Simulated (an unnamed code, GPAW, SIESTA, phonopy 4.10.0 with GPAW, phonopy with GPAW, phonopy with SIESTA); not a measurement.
# AlN (P6_3mc): modes at Γ in several programs

Wanted: relaxed cell and Γ modes of AlN (P6_3mc), from more than one program.

Calculated with GPAW 26.7.0; DFT LDA, scalar-relativistic, plane waves, GPAW PAW setups (first level).

The database entry behind the starting cell differs from later determinations by our own check (inner coordinate u about 0.002 short), so it need not match the best structure at ambient conditions.

## 1. Starting point

Symmetry: P6_3mc, No. 186, hexagonal system. Conventional cell: a = 3.113 Å, b = 3.113 Å, c = 4.981 Å, α = 90.00°, β = 90.00°, γ = 120.00°. Nearest to Al lie 4 N at 1.89 Å. N has 4 Al at 1.89 Å nearest. Farther neighbours and most contacts between anions are not listed.

## 2. A probe with smearing

A cheap run with smearing and empty bands tells whether the crystal has a gap, which sets the smearing width and the k meshes later on.

This step: DFT LDA, scalar-relativistic, plane waves, PAW (unnamed code).

The input, input.yaml:

```yaml
crystal:
  lattice:
    - [3.113, 0.0, 0.0]
    - [-1.5565, 2.695937082, 0.0]
    - [0.0, 0.0, 4.981]
  atoms:
    - { symbol: Al, position: [0.3333333333, 0.6666666667, 0.0] }
    - { symbol: Al, position: [0.6666666667, 0.3333333333, 0.5] }
    - { symbol: "N", position: [0.3333333333, 0.6666666667, 0.38] }
    - { symbol: "N", position: [0.6666666667, 0.3333333333, 0.88] }
kpoints:
  mp_grid: { grid: [6, 6, 4] }
hamiltonian:
  xc: lda
scf:
  occupations: { method: gaussian, width: 0.1 }
output:
  forces: true
  stress: true
  eigenvalues: true
```

Run with:

```console
$ dft run input.yaml --threads 4 --pin off --max-ram 9216MiB --backend cpu --events-out ev --progress --plain --runs-dir out
```

Numbers of over 12 decimals in the logs are rounded to 6 here.

The log of the run:

```text
Engine: dft, x86_64-unknown-linux-gnu
Pseudopotentials: kind: paw
Pseudopotential: Al, paw, valence charge 3, recommended cutoff 420 eV (normal), Al.paw
Pseudopotential: N, paw, valence charge 5, recommended cutoff 420 eV (normal), N.paw
Functional definition: SPW92
  exchange = slater_x
  correlation = pw_c
Crystal: 4 atoms, lattice volume = 41.803 Å³
Basis set: ecut = 420 eV, 809 PW (Γ)
Bands: 12, of which v1, the nominal top of the filled ones, is band 8 counted from 1 (7 counted from 0)
Symmetry: 12 space group operations
Space group: P63mc (ITA 186), of the structure as read, at distance tolerance 3.5e-5 Å
k-points: 21 of 144 (time reversal used)
Non-local potential: Al, projectors of the file, l = 0: 2, l = 1: 2, l = 2: 1
Non-local potential: N, projectors of the file, l = 0: 2, l = 1: 2, l = 2: 1
PAW form: soft (Blöchl's): semilocal exchange-correlation on the pseudo side does not see the compensation charge
[...]
E_smearing   = -0.000000  (= −TS)
  E_closure    = 0.000000  (closes the sum)
  Σ components = -1779.697328   (vs F -1779.697328, Δ=0.00e0)
--- Forces (eV/Å), atoms counted from 1 ---
  atom   1  Al     0.00000000    -0.00000000    -0.11767741
  atom   2  Al     0.00000000     0.00000000    -0.11767741
  atom   3  N      0.00000000     0.00000000     0.11767623
  atom   4  N      0.00000000    -0.00000000     0.11767623
  max |Σ_I F_I| component: 2.35e-6 eV/Å
--- Stress (GPa, compression-positive) ---
       -5.213085       0.000000      -0.000000
       -0.000000      -5.213085       0.000000
       -0.000000       0.000000      -3.555243
  P = ⅓ Tr σ = -4.6605 GPa (-46.605 kbar)
--- Band table (eV; the first three rows and the last of 21) ---
  k-point 0: bands = [... 4 lower, 5.9901, 6.6447, 6.6447, 6.8229, 11.0615, 13.3787, 17.2997, 17.7988]
  k-point 1: bands = [... 4 lower, 6.0812, 6.0812, 6.5438, 6.5438, 11.9918, 13.5108, 16.9644, 17.7704]
  k-point 2: bands = [... 4 lower, 6.3075, 6.3075, 6.3075, 6.3075, 13.2441, 13.2441, 16.9976, 16.9976]
  k-point 20: bands = [... 4 lower, 2.9628, 2.9628, 6.0375, 6.0375, 14.1285, 14.1285, 14.5696, 14.5696]
[key lines of the parts left out:]
SCF converged after 6 iterations
Free energy (F): -1779.697328 eV
Fermi energy:    8.942180 eV
```

It took 1.4 s on 4 threads of Intel Xeon Platinum 8488C (Sapphire Rapids), shared host; peak memory 0.34 GiB; 1.9 s of CPU time.

Worked out from the results:

```
pressure          : -4.660 GPa
gap on the k-mesh : 4.239 eV
volume per atom   : 10.45 Å³
```

A gap of 4.2 eV opens on this mesh, so the crystal is taken as an insulator; the start stands at -4.7 GPa.

## 3. The level's own cell, GPAW LDA

A level has its own equilibrium cell, which is sought here; levels that aren't relaxed below take the first one's cell. Plane waves don't move with the atoms and converge with the cutoff; the PAW setups add fixed atomic parts.

This step: DFT LDA, scalar-relativistic, plane waves, GPAW PAW setups (GPAW 26.7.0).

The input, relax.py:

```python
import os
import numpy as np
from ase.io import read, write
from gpaw import GPAW, PW, FermiDirac
from ase.constraints import FixSymmetry
from ase.optimize import BFGS
from ase.filters import FrechetCellFilter

def calculator(label):
    return GPAW(mode=PW(850), xc='LDA', kpts={'size': (9, 9, 4), 'gamma': True}, occupations=FermiDirac(0.01),
                convergence={'forces': 1e-4, 'density': 1e-7}, maxiter=200, txt=label + '.txt')

atoms = read('POSCAR')
atoms.set_constraint(FixSymmetry(atoms, symprec=1e-3))
atoms.calc = calculator('relax')
opt = BFGS(FrechetCellFilter(atoms), trajectory='relax.traj')
if not opt.run(fmax=0.002, steps=80):
    raise RuntimeError('relaxation not converged')
print('cell', atoms.cell.cellpar().round(4), 'volume per atom', round(atoms.get_volume() / len(atoms), 4))
```

The input, POSCAR:

```
Al N 
 1.0000000000000000
     3.1130000000000000    0.0000000000000000    0.0000000000000000
    -1.5565000000000000    2.6959370819999999    0.0000000000000000
     0.0000000000000000    0.0000000000000000    4.9809999999999999
 Al  N  
   2   2
Direct
  0.3333333333000000  0.6666666667000000  0.0000000000000000
  0.6666666666999999  0.3333333333000000  0.5000000000000000
  0.3333333333000000  0.6666666667000000  0.3799999999999999
  0.6666666666999999  0.3333333333000000  0.8800000000000000
```

Run with:

```console
$ mpirun -n 4 gpaw python relax.py
```

The log of the run:

```text
[clock times left out]
Step          Energy          fmax
BFGS:    0      -32.872591        0.270084
BFGS:    1      -32.875268        0.223652
BFGS:    2      -32.879877        0.103161
BFGS:    3      -32.880216        0.073276
BFGS:    4      -32.880402        0.005723
BFGS:    5      -32.880421        0.005505
BFGS:    6      -32.880424        0.005010
BFGS:    7      -32.880428        0.003469
BFGS:    8      -32.880441        0.002312
BFGS:    9      -32.880442        0.000889
cell [  3.0945   3.0945   4.9536  90.      90.     120.    ] volume per atom 10.2703
cell [  3.0945   3.0945   4.9536  90.      90.     120.    ] volume per atom 10.2703
cell [  3.0945   3.0945   4.9536  90.      90.     120.    ] volume per atom 10.2703
cell [  3.0945   3.0945   4.9536  90.      90.     120.    ] volume per atom 10.2703
```

Step by step:

```tsv
step	energy less that of the first step (eV)	largest force (eV/Å)	volume (Å³)
1	0.0000	0.1198	41.80
2	-0.0027	0.0715	41.70
3	-0.0073	0.0762	41.25
4	-0.0076	0.0605	41.18
5	-0.0078	0.0010	41.08
6	-0.0078	0.0012	41.08
7	-0.0078	0.0024	41.08
8	-0.0078	0.0031	41.09
9	-0.0078	0.0024	41.08
10	-0.0079	0.0009	41.08
```

```tsv
conventional cell, symmetrised	before	after	change
a (Å)	3.113	3.095	-0.6 %
b (Å)	3.113	3.095	-0.6 %
c (Å)	4.981	4.954	-0.6 %
volume (Å³/atom)	10.45	10.27	-1.7 %
```

The relaxed structure:

```xyz
4
Lattice="3.0945 0.0000 0.0000 -1.5473 2.6800 0.0000 0.0000 0.0000 4.9536" Properties=species:S:1:pos:R:3 pbc="T T T"
Al    0.0000    1.7866   -0.0046
Al    1.5473    0.8933    2.4721
N     0.0000    1.7866    1.8870
N     1.5473    0.8933    4.3638
```

Numbers from this step:

| Quantity | Value |
| --- | --- |
| volume per atom | 10.27 Å³ |

The cutoff is raised for this step, since the stress converges more slowly than the forces and a low one would shrink the cell.

## 4. Displaced cells, GPAW LDA (own cell)

At the zone centre all cells move alike, so single atoms of the unit cell are moved, by 0.02 Å along the few directions that symmetry leaves unlike.

The input, forces.py:

```python
import os
import numpy as np
from ase.io import read, write
from gpaw import GPAW, PW, FermiDirac
from glob import glob
from ase.parallel import parprint, world

def calculator(label):
    return GPAW(mode=PW(600), xc='LDA', kpts={'size': (9, 9, 4), 'gamma': True}, occupations=FermiDirac(0.01),
                convergence={'forces': 1e-4, 'density': 1e-7}, maxiter=200, txt=label + '.txt')

forces = []
for name in sorted(glob('POSCAR-*')):
    atoms = read(name, format='vasp')
    atoms.calc = calculator(name.replace('POSCAR', 'disp'))
    forces.append(atoms.get_forces())
    parprint(name, 'energy', round(atoms.get_potential_energy(), 6), 'eV  largest force', round(float(abs(forces[-1]).max()), 5), 'eV/A', flush=True)
if world.rank == 0:
    np.save('forces.npy', np.array(forces))
```

The input, POSCAR:

```
Al N 
 1.0000000000000000
     3.0945442055807875    0.0000000000000000    0.0000000000000000
    -1.5472721027903937    2.6799538951668964    0.0000000000000000
     0.0000000000000000    0.0000000000000000    4.9535773999999995
 Al  N  
   2   2
Direct
  0.3333333333333333  0.6666666666666666 -0.0009382000000000
  0.6666666666666666  0.3333333333333333  0.4990618000000001
  0.3333333333333333  0.6666666666666666  0.3809382000000001
  0.6666666666666666  0.3333333333333333  0.8809382000000000
```

The input, displace.py:

```python
import phonopy
from phonopy.interface.calculator import read_crystal_structure, write_supercells_with_displacements

cell, info = read_crystal_structure('POSCAR', interface_mode='vasp')
ph = phonopy.Phonopy(cell, supercell_matrix=[1, 1, 1], primitive_matrix='P')
ph.generate_displacements(distance=0.02)
write_supercells_with_displacements('vasp', ph.supercell, ph.supercells_with_displacements)
ph.save('phonopy_disp.yaml')
print(len(ph.supercells_with_displacements), 'displaced supercells of', len(ph.supercell), 'atoms')
```

Run with:

```console
$ python displace.py
$ mpirun -n 4 gpaw python forces.py
```

The log of the run:

```text
POSCAR-001 energy -32.500957 eV  largest force 0.38359 eV/A
POSCAR-002 energy -32.501068 eV  largest force 0.36034 eV/A
POSCAR-003 energy -32.501438 eV  largest force 0.32429 eV/A
POSCAR-004 energy -32.501144 eV  largest force 0.35426 eV/A
```

Numbers from this step:

| Property | Result |
| --- | --- |
| net force left over, by displaced cell | 0.01322, 0.01322, 0.01422, 0.0099 eV/Å |

The largest force components lie between 0.32 and 0.38 eV/Å. The forces are taken at 600 eV, well under the cutoff of the relaxation, so they carry a larger basis error.

## 5. From forces to phonons, GPAW LDA (own cell)

Forces over shifts give the constants, symmetry fills in the rest, and the drift of the forces is removed so that the acoustic modes vanish at Γ.

The input, phonons.py:

```python
import numpy as np
import phonopy

ph = phonopy.load('phonopy_disp.yaml', produce_fc=False, is_nac=False)
f = np.load('forces.npy')
ph.forces = f - f.mean(axis=1, keepdims=True)
ph.produce_force_constants()
ph.symmetrize_force_constants()
ph.run_qpoints([[0, 0, 0]])
print('THz', np.round(ph.qpoints.frequencies[0], 3))
ph.set_irreps([0, 0, 0], degeneracy_tolerance=0.05)
ph.show_irreps()
```

Run with:

```console
$ python phonons.py
```

The log of the run:

```text
THz [-0.     0.     0.     7.077  7.077 16.643 18.729 20.092 20.092 20.458
 20.458 21.654]

-------------------------------
  Irreducible representations
-------------------------------
q-point: [0. 0. 0.]
Point group: 6mm
Point group at q-point: 6mm

Original rotation matrices:

     1         2         3         4         5         6
 --------  --------  --------  --------  --------  --------
  1  0  0   1 -1  0   0 -1  0  -1  0  0  -1  1  0   0  1  0
  0  1  0   1  0  0   1 -1  0   0 -1  0  -1  0  0  -1  1  0
  0  0  1   0  0  1   0  0  1   0  0  1   0  0  1   0  0  1

     7         8         9        10        11        12
 --------  --------  --------  --------  --------  --------
  0  1  0   1  0  0   1 -1  0   0 -1  0  -1  0  0  -1  1  0
  1  0  0   1 -1  0   0 -1  0  -1  0  0  -1  1  0   0  1  0
  0  0  1   0  0  1   0  0  1   0  0  1   0  0  1   0  0  1

Transformation matrix:

 1.000  0.000  0.000
 0.000  1.000  0.000
 0.000  0.000  1.000

Rotation matrices after transformation matrix:

     E        C6        C3        C2        C3        C6
 --------  --------  --------  --------  --------  --------
  1  0  0   1 -1  0   0 -1  0  -1  0  0  -1  1  0   0  1  0
  0  1  0   1  0  0   1 -1  0   0 -1  0  -1  0  0  -1  1  0
  0  0  1   0  0  1   0  0  1   0  0  1   0  0  1   0  0  1

    sgd       sgv       sgd       sgv       sgd       sgv
 --------  --------  --------  --------  --------  --------
  0  1  0   1  0  0   1 -1  0   0 -1  0  -1  0  0  -1  1  0
  1  0  0   1 -1  0   0 -1  0  -1  0  0  -1  1  0   0  1  0
  0  0  1   0  0  1   0  0  1   0  0  1   0  0  1   0  0  1

Character table:

  1 (  -0.000): Not found. Try adjusting tolerance value in IRREPS.
    ( 3,   0.0) ( 2,   0.0) ( 0,   0.0) ( 1, 180.0) ( 0,   0.0) ( 2,   0.0)
    ( 1,   0.0) ( 1,   0.0) ( 1,   0.0) ( 1,   0.0) ( 1,   0.0) ( 1,   0.0)

  4 (   7.077): E2
    ( 2,   0.0) ( 1, 180.0) ( 1, 180.0) ( 2,   0.0) ( 1, 180.0) ( 1, 180.0)
    ( 0,   0.0) ( 0,   0.0) ( 0,   0.0) ( 0,   0.0) ( 0,   0.0) ( 0,   0.0)

  6 (  16.643): B1
    ( 1,   0.0) ( 1, 180.0) ( 1,   0.0) ( 1, 180.0) ( 1,   0.0) ( 1, 180.0)
    ( 1, 180.0) ( 1,   0.0) ( 1, 180.0) ( 1,   0.0) ( 1, 180.0) ( 1,   0.0)

  7 (  18.729): A1
    ( 1,   0.0) ( 1,   0.0) ( 1,   0.0) ( 1,   0.0) ( 1,   0.0) ( 1,   0.0)
    ( 1,   0.0) ( 1,   0.0) ( 1,   0.0) ( 1,   0.0) ( 1,   0.0) ( 1,   0.0)

  8 (  20.092): E2
    ( 2,   0.0) ( 1, 180.0) ( 1, 180.0) ( 2,   0.0) ( 1, 180.0) ( 1, 180.0)
    ( 0,   0.0) ( 0,   0.0) ( 0,   0.0) ( 0,   0.0) ( 0,   0.0) ( 0,   0.0)

 10 (  20.458): E1
    ( 2,   0.0) ( 1,   0.0) ( 1, 180.0) ( 2, 180.0) ( 1, 180.0) ( 1,   0.0)
    ( 0,   0.0) ( 0,   0.0) ( 0,   0.0) ( 0,   0.0) ( 0,   0.0) ( 0,   0.0)

 12 (  21.654): B1
    ( 1,   0.0) ( 1, 180.0) ( 1,   0.0) ( 1, 180.0) ( 1,   0.0) ( 1, 180.0)
    ( 1, 180.0) ( 1,   0.0) ( 1, 180.0) ( 1,   0.0) ( 1, 180.0) ( 1,   0.0)
```

Worked out from the results:

```
highest optical zone-centre mode (no LO-TO term) : 722.3 cm⁻¹
lowest optical zone-centre mode                  : 236.1 cm⁻¹
```

No LO-TO term; unit eigenvectors of the mass-weighted matrix. Modes at Γ, with each element's share of the kinetic energy:

```tsv
mode	frequency (cm⁻¹)	Al %	N %
1	0.0	66	34
2	0.0	66	34
3	0.0	66	34
4	236.0	70	30
5	236.0	70	30
6	555.2	100	0
7	624.7	34	66
8	670.2	30	70
9	670.2	30	70
10	682.4	34	66
11	682.4	34	66
12	722.3	0	100
```

Displacements in mode 5 (236.0 cm⁻¹), the largest set to 1:
```
Al1  0.00 -1.00  0.00
Al2  0.00  1.00  0.00
N3   0.00  0.90  0.00
N4   0.00 -0.90  0.00
```

Displacements in mode 6 (555.2 cm⁻¹), the largest set to 1:
```
Al1  0.00  0.00  1.00
Al2  0.00  0.00 -1.00
N3   0.00  0.00  0.03
N4   0.00  0.00 -0.03
```

The lowest optical mode at Γ lies at 236 cm⁻¹.

## 6. Relaxing the cell, SIESTA LDA DZP

A level has its own equilibrium cell, which is sought here; levels that aren't relaxed below take the first one's cell. Strictly confined atomic orbitals (DZP) keep the basis small; forces then carry an error of the basis and a ripple from the real-space grid.

This step: DFT LDA, numerical atomic orbitals (DZP), PseudoDojo norm-conserving pseudopotentials converted to PSML (SIESTA 5.4.2).

The input, relax.py:

```python
import os
import numpy as np
from ase.io import read, write
from ase.units import Rydberg
from ase.calculators.siesta import Siesta
from ase.calculators.siesta.parameters import Species
from ase.constraints import FixSymmetry
from ase.optimize import BFGS
from ase.filters import FrechetCellFilter

def calculator(label):
    return Siesta(label='siesta', directory=label, command='mpirun -n 4 siesta < PREFIX.fdf > PREFIX.out', xc='PW92', basis_set='DZP',
                  energy_shift=0.005 * Rydberg, mesh_cutoff=800 * Rydberg, spin='non-polarized', pseudo_path=os.path.abspath('pseudo'), symlink_pseudos=True,
                  species=[Species(symbol=e, basis_set='DZP', pseudopotential=e + '.psml') for e in ['Al', 'N']],
                  fdf_arguments={'kgrid.MonkhorstPack': ['9 0 0 0.0', '0 9 0 0.0', '0 0 4 0.0'], 'SCF.DM.Tolerance': 1e-6, 'MaxSCFIterations': 200, 'SCF.MustConverge': True,
                                 'ElectronicTemperature': '0.01 eV', 'SCF.Mixer.Weight': 0.2, 'SCF.Mixer.History': 8, 'Diag.ParallelOverK': True,
                                 'Grid.CellSampling': ['0.5 0.5 0.0', '0.5 0.0 0.5', '0.0 0.5 0.5']})

atoms = read('POSCAR')
atoms.set_constraint(FixSymmetry(atoms, symprec=1e-3))
atoms.calc = calculator('relax')
opt = BFGS(FrechetCellFilter(atoms), trajectory='relax.traj')
if not opt.run(fmax=0.002, steps=80):
    raise RuntimeError('relaxation not converged')
print('cell', atoms.cell.cellpar().round(4), 'volume per atom', round(atoms.get_volume() / len(atoms), 4))
```

POSCAR is that of step 4.

Run with:

```console
$ python relax.py
```

The log of the run:

```text
[clock times left out]
Step          Energy          fmax
BFGS:    0     -698.243160        0.039453
BFGS:    1     -698.243217        0.035023
BFGS:    2     -698.243373        0.011127
BFGS:    3     -698.243380        0.010304
BFGS:    4     -698.243386        0.006322
BFGS:    5     -698.243387        0.005309
BFGS:    6     -698.243390        0.003173
BFGS:    7     -698.243391        0.001526
cell [  3.0907   3.0907   4.9533  90.      90.     120.    ] volume per atom 10.2442
```

The steps of the relaxation:

```tsv
step	energy less that of the first step (eV)	largest force (eV/Å)	volume (Å³)
1	0.0000	0.0119	41.08
2	-0.0001	0.0080	41.07
3	-0.0002	0.0081	40.98
4	-0.0002	0.0051	40.98
5	-0.0002	0.0021	40.97
6	-0.0002	0.0027	40.97
7	-0.0002	0.0032	40.98
8	-0.0002	0.0015	40.98
```

```tsv
conventional cell, symmetrised	before	after	change
a (Å)	3.095	3.091	-0.1 %
b (Å)	3.095	3.091	-0.1 %
c (Å)	4.954	4.953	-0.0 %
volume (Å³/atom)	10.27	10.24	-0.3 %
```

Final coordinates:

```xyz
4
Lattice="3.0907 0.0000 0.0000 -1.5453 2.6766 0.0000 0.0000 0.0000 4.9533" Properties=species:S:1:pos:R:3 pbc="T T T"
Al    0.0000    1.7844   -0.0037
Al    1.5453    0.8922    2.4730
N     0.0000    1.7844    1.8860
N     1.5453    0.8922    4.3627
```

Worked out from the results:

```yaml
volume_per_atom: 10.24 Å³
```

Its volume is 0.3 % below that of the first level.

(Part 1 of 2 ends here.)

[Host names and launcher messages were left out of these logs when they were recorded.]

[Logs are printed without paths, hosts, clocks, repeated set-up lines and the standing remarks that a program may print on its own settings, such as how far it seeks lower states.]

[Hosts, paths, dates, database ids (printed as entryN), source tags and the programs' standing remarks are cut or masked in the printed files.]
